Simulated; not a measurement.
# VO2 (model structure): what the settings do to the optical spectrum

Aim: to see which settings the spectrum of VO2 (model structure) depends on, and what each costs. The structure is a model built here, which may or may not match a known phase.

Calculated with an electronic-structure code; DFT, PBE, plane-wave PAW, default files, scalar-relativistic, independent-particle optical response without local fields.

This is a report of a sequence of runs, with most program output left out.

**1. The starting structure**

The cell holds 3 atoms: 1 V and 2 O. Its edges and angles: a = 2.571 Å, b = 2.571 Å, c = 28.578 Å, α = 90.0°, β = 90.0°, γ = 120.0°. All S replaced by O in a single layer of VS2. Vacuum lies along c. The height across the vacuum is the one that the program set for its solve, not the one typed.

**2. Relaxation**

The structure was built or cut out here, so it is relaxed before any spectrum is computed.

This step: DFT, PBE, plane-wave PAW, default files, scalar-relativistic, relaxation.

File input.yaml:

```yaml
crystal:
  lattice:
    - [2.57133095, 0.0, 0.0]
    - [-1.28566547, 2.22683792, 0.0]
    - [0.0, 0.0, 18.96166474]
  atoms:
    - { symbol: V, position: [0.0, 0.0, 0.5], spin: 2.0 }
    - { symbol: O, position: [0.33333333, 0.66666667, 0.56299323] }
    - { symbol: O, position: [0.33333333, 0.66666667, 0.43700677] }
  periodic: [true, true, false]
magnetization:
  spin_polarized: true
kpoints:
  mp_grid: { grid: [12, 12, 1] }
scf:
  occupations: { method: fermi_dirac, width: 0.05 }
hamiltonian:
  xc: pbe
  pseudopotentials: { kind: paw }
output:
  forces: true
  stress: true
relax:
  f_tol: 0.02
  max_steps: 50
  cell: {}
```

Started as:

```bash
$ dft run input.yaml --threads 4 --pin off --max-ram 8192MiB --backend cpu --events-out ev --progress --plain --runs-dir out
```

The job ended after 9.3 s (4 threads of AMD EPYC 9R45, shared host; peak memory 0.61 GiB; 34 s of CPU time).

With the open boundary the program solves in a cell lengthened to 28.6 Å along the normal; volumes below are of that cell.

Step by step:

| step | energy less that of the first step (eV) | largest force component (eV/Å) | volume (Å³) |
| --- | --- | --- | --- |
| 1 | 0.0000 | 0.7879 | 163.63 |
| 2 | -0.4380 | 0.6031 | 179.70 |
| 3 | -0.4634 | 0.2811 | 183.04 |
| 4 | -0.4665 | 0.0087 | 184.26 |
| 5 | -0.4665 | 0.0005 | 184.32 |
| 6* | -0.5093 | 0.0062 | 184.32 |
| 7 | -0.5102 | 0.0018 | 185.78 |
| 8 | -0.5101 | 0.0004 | 185.96 |
| 9* | -0.5115 | 0.0001 | 185.96 |

Relaxation steps marked * repeat the geometry before them on a plane-wave basis chosen anew for their cell, so energy and pressure can jump there.

Forces are held to the 12 operations that the run works with; a distortion that breaks them can't arise in this run.

| cell as run | before | after | change |
| --- | --- | --- | --- |
| a (Å) | 2.571 | 2.741 | +6.6 % |
| b (Å) | 2.571 | 2.741 | +6.6 % |

The atoms that moved most (Å, along periodic axes as changes of fractional coordinates times the final cell, across vacuum about the mean position):

| atom | dx | dy | dz | length |
| --- | --- | --- | --- | --- |
| O2 | 0.000 | 0.000 | -0.061 | 0.061 |
| O3 | 0.000 | 0.000 | 0.061 | 0.061 |

Final coordinates:

```cif
data_structure
_symmetry_space_group_name_H-M 'P 1'
_symmetry_Int_Tables_number 1
_cell_length_a 2.7411
_cell_length_b 2.7411
_cell_length_c 28.5778
_cell_angle_alpha 90.000
_cell_angle_beta 90.000
_cell_angle_gamma 120.000
_cell_volume 185.96
loop_
_atom_site_label
_atom_site_type_symbol
_atom_site_fract_x
_atom_site_fract_y
_atom_site_fract_z
_atom_site_occupancy
V1 V 0.00000 0.00000 0.33175 1
O2 O 0.33333 0.66667 0.37143 1
O3 O 0.33333 0.66667 0.29208 1
```

The relaxation ends with a largest force component of 7.7e-5 eV/Å.

**3. Spectrum**

The spectrum is a sum over vertical transitions between filled and empty bands at the fixed density, so many empty bands are needed.

This step: DFT, PBE, plane-wave PAW, default files, scalar-relativistic, independent-particle optical response without local fields.

input.yaml, the sections that differ from step 2:

```yaml
crystal:
  lattice:
    - [2.7411403103, -3.1e-09, 0.0]
    - [-1.3705701525, 2.3738971456, 0.0]
    - [0.0, 0.0, 17.27]
  atoms:
    - { symbol: V, position: [0.0, 0.0, 0.5], spin: 2.0 }
    - { symbol: O, position: [0.3333333333, 0.6666666667, 0.5656526815] }
    - { symbol: O, position: [0.3333333333, 0.6666666667, 0.4343473185] }
kpoints:
  mp_grid: { grid: [15, 15, 1] }
output:
  optics:
    e_range: [0, 20]
    de: 0.05
    sigma: 0.05
    drude_damping: 0.05
    nscf_kmesh: { grid: [27, 27, 1] }
    bands: { spectra_wanted_up_to: 20 }
# magnetization, scf, hamiltonian: as in step 2
# relax: removed
```

Wall time 23 s (4 threads); peak memory 2.1 GiB; 84 s of CPU time.

Read-outs, printed or worked out from the files:

```
magnetization                                       : 0.6697 μB
absolute magnetization                              : 0.7171 μB
site moments                                        : 0.4617, -0.001452, -0.001452 μB
strongest absorbance peak                           : 5.816 eV
peak absorbance                                     : 17.80 %
bands summed                                        : 49
spectra valid up to                                 : 26.97 eV
program's estimate of the k-sum error in Im epsilon : 0.15 %
electrons in the f-sum                              : 13.78
```

The absorbance of the free sheet, E ∥ x or y has structure finer than the step of the table below, so its rows give means over 0.5 eV, whole bins alone (the curve runs from 0.3 to 20 eV). Peaks (eV: height): 2.60: 11.8, 3.00: 8.20, 4.55: 11.8, 5.80: 17.8, 6.85: 16.1, 8.40: 6.59.

Table of absorbance of the free sheet, E ∥ x or y by photon energy; means over each step:

| photon energy (eV) | absorbance of the free sheet, E ∥ x or y (%) |
| --- | --- |
| 1.0 | 0.102 |
| 1.5 | 1.90 |
| 2.0 | 5.82 |
| 2.5 | 9.22 |
| 3.0 | 5.29 |
| 3.5 | 1.67 |
| 4.0 | 5.31 |
| 4.5 | 9.60 |
| 5.0 | 8.73 |
| 5.5 | 13.2 |
| 6.0 | 16.0 |
| 6.5 | 13.2 |
| 7.0 | 13.0 |
| 7.5 | 8.85 |
| 8.0 | 4.45 |
| 8.5 | 4.16 |
| 9.0 | 2.49 |
| 9.5 | 0.839 |
| 10.0 | 0.392 |
| 10.5 | 2.71 |
| 11.0 | 2.79 |
| 11.5 | 2.90 |
| 12.0 | 3.36 |
| 12.5 | 3.42 |
| 13.0 | 3.73 |
| 13.5 | 3.84 |
| 14.0 | 3.85 |
| 14.5 | 3.27 |
| 15.0 | 2.56 |
| 15.5 | 2.48 |
| 16.0 | 3.00 |
| 16.5 | 2.66 |
| 17.0 | 3.04 |
| 17.5 | 3.62 |
| 18.0 | 4.83 |
| 18.5 | 5.22 |
| 19.0 | 5.66 |
| 19.5 | 7.76 |

**4. One more variant**

In this try the input is made faulty on purpose, to show what that does.

input.yaml: that of step 3 with these lines changed.

```diff
@@ -15,2 +15,4 @@
   occupations: { method: fermi_dirac, width: 0.05 }
+  max_iter: 3
+  convergence: { accept_max_iter: true }
 hamiltonian:
```

It took 21 s on 4 threads; peak memory 2.1 GiB.

The run stopped without converging, so none of its numbers is a property of the system.

The fault put into the input: a ground state stopped after two or three iterations (scf.convergence = {"accept_max_iter": true}).

The cure is to go back to the base run's input.

**5. Sum at the mesh points, 26×26×1**

Without k·p interpolation the sum runs over the mesh points alone, as most programs do it; it is cheaper and noisier.

input.yaml: that of step 4 with these lines changed.

```diff
@@ -15,4 +15,2 @@
   occupations: { method: fermi_dirac, width: 0.05 }
-  max_iter: 3
-  convergence: { accept_max_iter: true }
 hamiltonian:
@@ -26,3 +24,4 @@
     drude_damping: 0.05
-    nscf_kmesh: { grid: [27, 27, 1] }
+    nscf_kmesh: { grid: [26, 26, 1] }
+    kdotp_interpolation: "off"
     bands: { spectra_wanted_up_to: 20 }
```

Wall time 21 s (4 threads); peak memory 1.1 GiB; 81 s of CPU time.

Read-outs, printed or worked out from the files:

| Item | Value |
| --- | --- |
| spectra valid up to | 27.05 eV |

The sum runs over mesh points 0.10 Å⁻¹ apart with no interpolation, so peaks are partly noise of the mesh, and the Drude plasma energy, a sum over the Fermi surface, isn't converged.

The absorbance of the free sheet has structure finer than the step of the table below, so its rows give means over 1 eV, whole bins alone (the curve runs from 0.3 to 20 eV). Peaks (eV: height): base run 2.6: 11.8, 3.0: 8.20, 4.5: 11.8, 5.8: 17.8, 6.8: 16.1, 8.4: 6.59; sum at the mesh points, 26×26×1 2.5: 11.7, 4.6: 13.4, 5.8: 19.2, 5.9: 18.6, 6.2: 15.2, 6.7: 16.6, 6.8: 17.0.

The runs together. Table of absorbance of the free sheet by photon energy; means over each step:

| photon energy (eV) | base run (%) | sum at the mesh points, 26×26×1 (%) |
| --- | --- | --- |
| 1 | 0.367 | 0.346 |
| 2 | 5.84 | 5.86 |
| 3 | 5.65 | 5.63 |
| 4 | 5.07 | 5.05 |
| 5 | 9.82 | 9.84 |
| 6 | 14.9 | 14.8 |
| 7 | 12.3 | 12.3 |
| 8 | 5.64 | 5.67 |
| 9 | 2.28 | 2.26 |
| 10 | 0.946 | 0.926 |
| 11 | 2.79 | 2.79 |
| 12 | 3.28 | 3.21 |
| 13 | 3.71 | 3.76 |
| 14 | 3.76 | 3.72 |
| 15 | 2.66 | 2.72 |
| 16 | 2.82 | 2.81 |
| 17 | 3.05 | 3.05 |
| 18 | 4.68 | 4.70 |
| 19 | 5.90 | 5.93 |

**6. Open boundary along the normal**

Images of the sheet along the normal can still act on each other, so their distance or their coupling is changed.

input.yaml: that of step 5 with these lines changed.

```diff
@@ -9,2 +9,3 @@
     - { symbol: O, position: [0.3333333333, 0.6666666667, 0.4343473185] }
+  periodic: [true, true, false]
 magnetization:
@@ -24,4 +25,3 @@
     drude_damping: 0.05
-    nscf_kmesh: { grid: [26, 26, 1] }
-    kdotp_interpolation: "off"
+    nscf_kmesh: { grid: [27, 27, 1] }
     bands: { spectra_wanted_up_to: 20 }
```

Wall time 35 s (4 threads); peak memory 2.4 GiB.

This step gave:

* strongest absorbance peak: 5.815 eV
* bands summed: 62
* spectra valid up to: 27.11 eV
* electrons in the f-sum: 13.77

The absorbance of the free sheet has structure finer than the step of the table below, so its rows give means over 1 eV, whole bins alone (the curve runs from 0.3 to 20 eV). Peaks (eV: height): base run 2.6: 11.8, 3.0: 8.20, 4.5: 11.8, 5.8: 17.8, 6.8: 16.1, 8.4: 6.59; open boundary along the normal 2.6: 11.8, 3.0: 8.21, 4.5: 11.8, 5.8: 17.8, 6.8: 16.1, 8.4: 6.59, 13.8: 4.47.

The runs together. The absorbance of the free sheet by photon energy; means over each step:

| photon energy (eV) | base run (%) | open boundary along the normal (%) |
| --- | --- | --- |
| 1 | 0.367 | 0.367 |
| 2 | 5.84 | 5.84 |
| 3 | 5.65 | 5.65 |
| 4 | 5.07 | 5.07 |
| 5 | 9.82 | 9.82 |
| 6 | 14.9 | 14.9 |
| 7 | 12.3 | 12.3 |
| 8 | 5.64 | 5.64 |
| 9 | 2.28 | 2.28 |
| 10 | 0.946 | 0.947 |
| 11 | 2.79 | 2.80 |
| 12 | 3.28 | 3.32 |
| 13 | 3.71 | 3.63 |
| 14 | 3.76 | 3.88 |
| 15 | 2.66 | 2.51 |
| 16 | 2.82 | 2.91 |
| 17 | 3.05 | 3.00 |
| 18 | 4.68 | 4.65 |
| 19 | 5.90 | 6.09 |

The strongest peak stays at 5.82 eV, at 1.6 times the base run's time.

**7. Biaxial strain, x +4.0 %, y +4.0 %**

Deforming the cell changes overlaps and with them gaps and oscillator strengths.

input.yaml, the sections that differ from step 6:

```yaml
crystal:
  lattice:
    - [2.8507859227, -3.2e-09, 0.0]
    - [-1.4253929586, 2.4688530314, 0.0]
    - [0.0, 0.0, 17.27]
  atoms:
    - { symbol: V, position: [0.0, 0.0, 0.5], spin: 2.0 }
    - { symbol: O, position: [0.3333333333, 0.6666666667, 0.5656526815] }
    - { symbol: O, position: [0.3333333333, 0.6666666667, 0.4343473185] }
kpoints:
  mp_grid: { grid: [14, 14, 1] }
# magnetization, scf, hamiltonian, output: as in step 6
```

Elapsed: 23 s, on 4 threads; peak memory 2.3 GiB; 83 s of CPU time.

Numbers from this step:

- magnetization: 0.6753 μB
- absolute magnetization: 0.7630 μB
- site moments: 0.5046, -0.01620, -0.01620 μB
- strongest absorbance peak: 5.854 eV
- peak absorbance: 17.32 %
- bands summed: 51
- spectra valid up to: 27.88 eV
- program's estimate of the k-sum error in Im epsilon: 0.19 %
- electrons in the f-sum: 13.61

The atoms keep their fractional positions in the strained cell; they aren't relaxed.

The absorbance of the free sheet has structure finer than the step of the table below, so its rows give means over 0.5 eV, whole bins alone (the curve runs from 0.3 to 20 eV). Peaks (eV: height): base run 2.60: 11.8, 3.00: 8.20, 4.55: 11.8, 5.80: 17.8, 6.85: 16.1, 8.40: 6.59; biaxial strain, x +4.0 %, y +4.0 % 1.65: 8.83, 2.20: 10.8, 4.50: 10.7, 5.20: 17.1, 5.85: 17.3, 7.65: 7.46, 19.30: 9.13.

The runs together. Table of absorbance of the free sheet by photon energy; means over each step:

| photon energy (eV) | base run (%) | biaxial strain, x +4.0 %, y +4.0 % (%) |
| --- | --- | --- |
| 1.0 | 0.102 | 0.967 |
| 1.5 | 1.90 | 5.32 |
| 2.0 | 5.82 | 7.88 |
| 2.5 | 9.22 | 3.18 |
| 3.0 | 5.29 | 3.01 |
| 3.5 | 1.67 | 5.38 |
| 4.0 | 5.31 | 5.40 |
| 4.5 | 9.60 | 8.92 |
| 5.0 | 8.73 | 12.9 |
| 5.5 | 13.2 | 15.4 |
| 6.0 | 16.0 | 15.4 |
| 6.5 | 13.2 | 10.0 |
| 7.0 | 13.0 | 7.81 |
| 7.5 | 8.85 | 4.90 |
| 8.0 | 4.45 | 3.18 |
| 8.5 | 4.16 | 0.719 |
| 9.0 | 2.49 | 0.235 |
| 9.5 | 0.839 | 1.54 |
| 10.0 | 0.392 | 3.13 |
| 10.5 | 2.71 | 3.04 |
| 11.0 | 2.79 | 2.92 |
| 11.5 | 2.90 | 3.12 |
| 12.0 | 3.36 | 3.22 |
| 12.5 | 3.42 | 3.52 |
| 13.0 | 3.73 | 3.84 |
| 13.5 | 3.84 | 3.35 |
| 14.0 | 3.85 | 2.59 |
| 14.5 | 3.27 | 2.25 |
| 15.0 | 2.56 | 2.78 |
| 15.5 | 2.48 | 2.52 |
| 16.0 | 3.00 | 2.62 |
| 16.5 | 2.66 | 3.02 |
| 17.0 | 3.04 | 4.32 |
| 17.5 | 3.62 | 4.67 |
| 18.0 | 4.83 | 5.84 |
| 18.5 | 5.22 | 6.90 |
| 19.0 | 5.66 | 8.17 |
| 19.5 | 7.76 | 7.07 |

The strongest peak goes from 5.82 to 5.85 eV, at about the same cost.

**8. What came out**

- strongest absorbance peak: 5.82 eV
- peak absorbance: 17.8 %

What this shows: In the base run the highest peak of the absorbance, the carriers’ rise at the lowest energies apart, is 17.8 % of normally incident light, at 5.82 eV (E ∥ x, up to 20 eV). The carriers' damping of 0.05 eV is typed, not computed; it shapes the response at the lowest energies. The magnetic state comes from one start and need not be the lowest. In the base run the cell is 17.3 Å high, and the in-plane polarisability is (ε − 1) times that height over 4π; a run in another cell uses its own height. The Fermi-Dirac width of 0.05 eV acts as an electron temperature of 580 K in the carriers' term.

[Logs are printed without paths, hosts, clocks, repeated set-up lines and the standing remarks that a program may print on its own settings, such as how far it seeks lower states.]

[Hosts, paths, dates, database ids (printed as entryN), source tags and the programs' standing remarks are cut or masked in the printed files.]
